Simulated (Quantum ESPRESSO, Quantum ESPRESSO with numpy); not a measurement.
# ZnO (zincite): pressure against V/V0, fitted and tested on a withheld row

System: ZnO (zincite), 2 Zn and 2 O in the cell, space group P6_3mc. Cell as run: a = 3.282, b = 3.282, c = 5.278 Å, angles 90.0, 90.0, 120.0°, 4 atoms. From the study “ZnO (zincite): band edges against volume”.

Method: DFT PBE, scalar-relativistic, plane waves, PseudoDojo norm-conserving pseudopotentials, table sr-pbe-0.4.1-standard (Quantum ESPRESSO 7.5). Settings shared by all rows: cutoff 84 Ry, 9×9×4 k-mesh. A parabola through the 5 volumes nearest rest with the conduction minimum at Γ gives dE_g/dlnV = -1.72 eV at V/V0 = 1, and the pressures give a bulk modulus of 135 GPa there, so the gap moves by 13 meV/GPa. Semilocal functionals usually give gaps that are too small, and light masses that are too light along with them.

Results; the value marked ? is withheld:

```tsv
V/V0	pressure (GPa)
0.88	22.43
0.91	15.50
0.94	9.55
0.96	6.05
0.98	2.89
1	0.04
1.02	-2.51
1.04	-4.80
1.06	?
```

What pressure should the row at V/V0 = 1.06 hold? Fit a suitable law to the other rows.

**Law.** The bulk modulus is B = −dP/d ln V, and it changes with volume, so the pressure is fitted as a parabola in u = ln(V/0.98). In symbols, P = c0 + c1 u + c2 u², with pressure in GPa.

**Fit.** Least squares on 8 rows gives c0 = 2.8716, c1 = -147.467 and c2 = 316.092.

```tsv
V/V0	u	computed	fit	computed − fit
0.88	-0.10763	22.43	22.405	0.025
0.91	-0.074108	15.50	15.536	-0.036
0.94	-0.041673	9.55	9.566	-0.016
0.96	-0.020619	6.05	6.047	0.003
0.98	0	2.89	2.872	0.018
1	0.020203	0.04	0.021	0.019
1.02	0.040005	-2.51	-2.522	0.012
1.04	0.059423	-4.80	-4.775	-0.025
```

At V = 0.98, where u = 0, the slope gives B = −dP/d ln V = 147 GPa. The fit crosses zero pressure at u = 0.0204, V = 1.

**Prediction.** At V/V0 = 1.06, u = 0.078472, so the law predicts -6.754 GPa. The computed value is -6.84 GPa, 0.086 below the prediction (1.3 % of it). The row lies beyond the fitted rows, so this is an extrapolation. The miss is 4 times the rms residual of the fit, 0.021.

Measured cost of this study's runs, whether or not they are used above (Quantum ESPRESSO's pw.x, PBE, ZnO, 4 atoms, cutoff 84 Ry), all on 4 MPI ranks of Arm Neoverse V1, shared host:

| run | k-mesh | dense mesh | runs | wall time |
| --- | --- | --- | --- | --- |
| SCF | 6×6×4 | – | 1 | 12 s |
| cell relaxation | 9×9×4 | – | 10 | 46 s to 2.3 min each |
| SCF | 9×9×4 | – | 1 | 26 s |
| states at fixed density | 18×18×8 | 18×18×8 | 9 | 44 to 52 s each |
| bands at fixed density | – | – | 18 | 19 to 37 s each |

Each time is that of one step. Some steps read the files of earlier runs, which need not all be listed here.

[Launcher and loader lines and one remark on files are left out of these logs.]

[Logs are printed without paths, hosts, clocks, repeated set-up lines and the standing remarks that a program may print on its own settings, such as how far it seeks lower states.]

[Hosts, paths, dates, database ids (printed as entryN), source tags and the programs' standing remarks are cut or masked in the printed files.]
